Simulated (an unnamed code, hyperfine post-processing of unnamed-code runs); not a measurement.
# ZnF2: muon and muonium states, part 2 of 2

Aim: the sites at which an implanted muon comes to rest in ZnF2, and what a muon-spin experiment would see there. The muon is a hydrogen atom in the runs.

unnamed code; PBE.

So far. Step 2 (Start at (0.064, 0.236, 0.366), cell charge +1): With ¹⁹F at 1.16 Å and ¹⁹F at 1.16 Å as the nearest spin-1/2 nuclei, the zero-field signal is simulated from their dipoles alone. Step 3 (Start at (0.064, 0.236, 0.366), neutral cell): Nearest to the muon at the end: F 2.04 Å, F 2.04 Å, F 2.26 Å, F 2.26 Å, Zn 2.28 Å, F 2.29 Å. The cell keeps 1.00 μB; muon coupling A_iso 4307 MHz.

## 5. Start at (0.750, 0.500, 0.500), neutral cell

Level of this step: DFT, PBE, plane-wave PAW, PAW set soft_2, collinear spin, scalar-relativistic (unnamed code).

The electron is added to the relaxed positive state, to see whether it binds there.

input.yaml

```yaml
crystal:
  lattice:
    - [0.0, 0.0, -6.2676]
    - [4.7048, 4.7048, 3.1338]
    - [4.7048, -4.7048, 3.1338]
  atoms:
    - { symbol: Zn, position: [0.5056204658, 0.5, 0.0112409316] }
    - { symbol: Zn, position: [-0.0056204658, 0.5, -0.0112409316] }
    - { symbol: Zn, position: [0.5027102457, 0.0054204914, 0.5] }
    - { symbol: Zn, position: [-0.0027102457, -0.0054204914, 0.5] }
    - { symbol: Zn, position: [0.5, 0.0, 0.0] }
    - { symbol: Zn, position: [0.0, 0.0, 0.0] }
    - { symbol: Zn, position: [0.4577832612, 0.5, 0.5] }
    - { symbol: Zn, position: [0.0422167388, 0.5, 0.5] }
    - { symbol: F, position: [0.663915297, 0.5, 0.3278305939] }
    - { symbol: F, position: [0.1429568318, 0.5, 0.2859136635] }
    - { symbol: F, position: [0.6531528448, 0.0053375652, 0.8009681243] }
    - { symbol: F, position: [0.1478152795, -0.0053375652, 0.8009681243] }
    - { symbol: F, position: [0.8466298219, 0.6932596437, 0.0] }
    - { symbol: F, position: [0.3466298219, 0.6932596437, 0.0] }
    - { symbol: F, position: [0.8566134669, 0.204355158, 0.5] }
    - { symbol: F, position: [0.3477416911, 0.204355158, 0.5] }
    - { symbol: F, position: [0.3570431682, 0.5, 0.7140863365] }
    - { symbol: F, position: [0.836084703, 0.5, 0.6721694061] }
    - { symbol: F, position: [0.3521847205, 0.0053375652, 0.1990318757] }
    - { symbol: F, position: [0.8468471552, -0.0053375652, 0.1990318757] }
    - { symbol: F, position: [0.6533701781, 0.3067403563, 0.0] }
    - { symbol: F, position: [0.1533701781, 0.3067403563, 0.0] }
    - { symbol: F, position: [0.6433865331, 0.795644842, 0.5] }
    - { symbol: F, position: [0.1522583089, 0.795644842, 0.5] }
    - { symbol: H, position: [0.75, 0.5, 0.5], spin: 0.8 }
magnetization:
  spin_polarized: true
kpoints:
  mp_grid: { grid: [2, 2, 2] }
scf:
  lower_state_search: "off"
  occupations: { method: fermi_dirac, width: 0.02 }
hamiltonian:
  xc: pbe
output:
  efg: { contact_densities: true, quadrupole_moments_barn: { Zn: 0.122 } }
  forces: true
# [... lines on directions and stored grids left out ...]
relax:
  f_tol: 0.03
  max_steps: 35
```

Command:

```sh
> dft run input.yaml --threads 2 --pin off --max-ram 5120MiB --backend cpu --events-out ev --progress --plain --runs-dir out
```

Numbers of over 12 decimals in the logs are rounded to 6 here.

Log:

```text
[...]
Crystal: 25 atoms, lattice volume = 277.468 Å³
Basis set: ecut = 420 eV, 5411 PW (Γ), exchange–correlation on 90×100×100 points (8 copies of the dense FFT grid, shifted against one another)
Bands: 130, of which v1, the nominal top of the filled ones, is band 105 counted from 1 (104 counted from 0)
Symmetry: 8 space group operations
[...]
k-points: 5 of 8
[...]
Starting moments: Σ|m| = 0.8 μB on 1 of 25 sites
[...]
SCF iter   1: F=—  HF=-39534.053863 eV  |F-HF|=—  |Δ(HF+E_count)|=         —  Δρ=9.38e-2 (↑9.38e-2 ↓9.27e-2)  dr2=6.17e1  dr2_m=2.38e-1  M=0.025 μB ∫|m|=0.203 μB  β_m=0.30  ethr=3.10e-3  ⟨swp⟩=6.0  Hψ=5042  notcnv=0  defer=19
[...]
- { symbol: Zn, position: [0.502630, 0.0052601, 0.500000] }
    - { symbol: Zn, position: [-0.00263005, -0.0052601, 0.500000] }
    - { symbol: Zn, position: [0.5, 0, 0] }
    - { symbol: Zn, position: [0, 0, 0] }
    - { symbol: Zn, position: [0.454422, 0.500000, 0.500000] }
    - { symbol: Zn, position: [0.045578, 0.500000, 0.500000] }
    - { symbol: F, position: [0.663377, 0.5, 0.326755] }
    - { symbol: F, position: [0.139828, 0.5, 0.279656] }
    - { symbol: F, position: [0.653027, 0.0050999, 0.800954] }
    - { symbol: F, position: [0.147927, -0.0050999, 0.800954] }
    - { symbol: F, position: [0.848092, 0.696184, 0.0] }
    - { symbol: F, position: [0.348092, 0.696184, 0.0] }
    - { symbol: F, position: [0.855140, 0.202137, 0.500000] }
    - { symbol: F, position: [0.346997, 0.202137, 0.500000] }
[...]
- { symbol: F, position: [0.651908, 0.303816, 0.0] }
    - { symbol: F, position: [0.151908, 0.303816, 0.0] }
    - { symbol: F, position: [0.644860, 0.797863, 0.500000] }
    - { symbol: F, position: [0.153003, 0.797863, 0.500000] }
    - { symbol: H, position: [0.750000, 0.500000, 0.500000] }
[key lines of the parts left out:]
SCF converged after 8 iterations
Magnetization: -0.0000 μB (104.5000 up, 104.5000 down)
Free energy (F): -39508.141358 eV
Fermi energy:    8.940874 eV
```

Run time: 61 s. Hardware: 2 threads of Arm Neoverse V1, shared host; peak memory 0.89 GiB; 2 min of CPU time.

The steps of the relaxation:

| step | energy less that of the first step (eV) | largest force component (eV/Å) |
| --- | --- | --- |
| 1 | 0.0000 | 0.2774 |
| 2 | -0.0195 | 0.1820 |
| 3 | -0.0368 | 0.0393 |
| 4 | -0.0373 | 0.0047 |

Forces are held to the 8 operations that the run works with; a distortion that breaks them can't arise in this run.

The atoms that moved most (Å):

| atom | dx | dy | dz | length |
| --- | --- | --- | --- | --- |
| F10 | -0.029 | 0.029 | 0.000 | 0.042 |
| F17 | 0.029 | -0.029 | 0.000 | 0.042 |
| Zn2 | -0.021 | 0.021 | 0.000 | 0.030 |
| Zn1 | 0.021 | -0.021 | 0.000 | 0.030 |
| Zn7 | 0.000 | 0.000 | 0.021 | 0.021 |
| Zn8 | 0.000 | 0.000 | -0.021 | 0.021 |
| F21 | -0.014 | -0.014 | 0.000 | 0.019 |
| F22 | -0.014 | -0.014 | 0.000 | 0.019 |

Final coordinates:

```xyz
25
Lattice="0.0000 0.0000 -6.2676 4.7048 4.7048 3.1338 4.7048 -4.7048 3.1338" Properties=species:S:1:pos:R:3 pbc="T T T"
Zn    2.4262    2.2786   -1.5669
Zn    2.2786    2.4262    1.5669
Zn    2.3771   -2.3277   -1.5669
Zn    2.3277   -2.3771    1.5669
Zn    0.0000    0.0000   -3.1338
Zn    0.0000    0.0000    0.0000
Zn    4.7048    0.0000    0.2857
Zn    4.7048    0.0000    2.8481
F     3.8897    0.8151   -1.5669
F     3.6681    1.0367    1.5669
F     3.7923   -3.7443   -1.5669
F     3.7443   -3.7923    1.5669
F     3.2754    3.2754   -3.1338
F     3.2754    3.2754    0.0000
F     3.3034   -1.4014   -3.1593
F     3.3034   -1.4014    0.0255
F     5.7415   -1.0367    1.5669
F     5.5199   -0.8151   -1.5669
F     0.9605   -0.9125   -1.5669
F     0.9125   -0.9605   -4.7007
F     1.4294    1.4294   -3.1338
F     1.4294    1.4294    0.0000
F     6.1062    1.4014    0.0255
F     6.1062    1.4014    3.1083
H     4.7048    0.0000   -1.5669
```

Nearest to the muon at the end: F 1.15 Å, F 1.15 Å, Zn 1.85 Å, Zn 1.85 Å, F 2.54 Å, F 2.54 Å. The cell's moment is 0.00 μB: the start moment was lost and the run ended unpolarised, so it gives no muonium coupling; whether a polarised solution lies lower at this site wasn't tested.

## 6. The sites together

| start | cell charge | energy above the lowest of this charge (eV) | nearest atoms (Å) | A_iso (MHz) | Δ (μs⁻¹) |
| --- | --- | --- | --- | --- | --- |
| 1 | +1 | 0.00 | F 1.16, F 1.16 | - | 1.476 |
| 1 | 0 | 0.00 | F 2.04, F 2.04 | 4307 | - |
| 2 | +1 | 1.82 | F 1.15, F 1.15 | - | 1.524 |
| 2 | 0 | 1.34 | F 1.15, F 1.15 | - | - |

## 7. Results

```json
{
 "lowest site found, positive muon": "F 1.16, F 1.16 Å; Δ 1.476 μs⁻¹",
 "lowest site found, muonium": "F 2.04, F 2.04 Å; A_iso 4307 MHz"
}
```

The positive muon sits between two fluorines, the F–μ–F state. The lowest neutral state keeps 96 % of free muonium's measured coupling (4463 MHz, which PBE overshoots by a few per cent), a compact atom in a cage. In zero field the polarisation of the positive muon would oscillate slowly, by dipolar coupling to the two nearest spins. Free of nuclear spins, muonium would precess near 14 MHz per mT in a weak transverse field; couplings to neighbouring nuclei split and damp that line. Only a few starting points were tried, so a lower site may exist. The muon is held at rest: its zero-point motion, several tenths of an eV, can reorder sites and changes contact couplings. A charged cell sits in a uniform background, and the muon's images lie only 6.3 Å apart, which can shift site energies by tenths of an eV. Semilocal functionals tend to spread the electron of a neutral centre too far.

[Logs are printed without paths, hosts, clocks, repeated set-up lines and the standing remarks that a program may print on its own settings, such as how far it seeks lower states.]

[Hosts, paths, dates, database ids (printed as entryN), source tags and the programs' standing remarks are cut or masked in the printed files.]
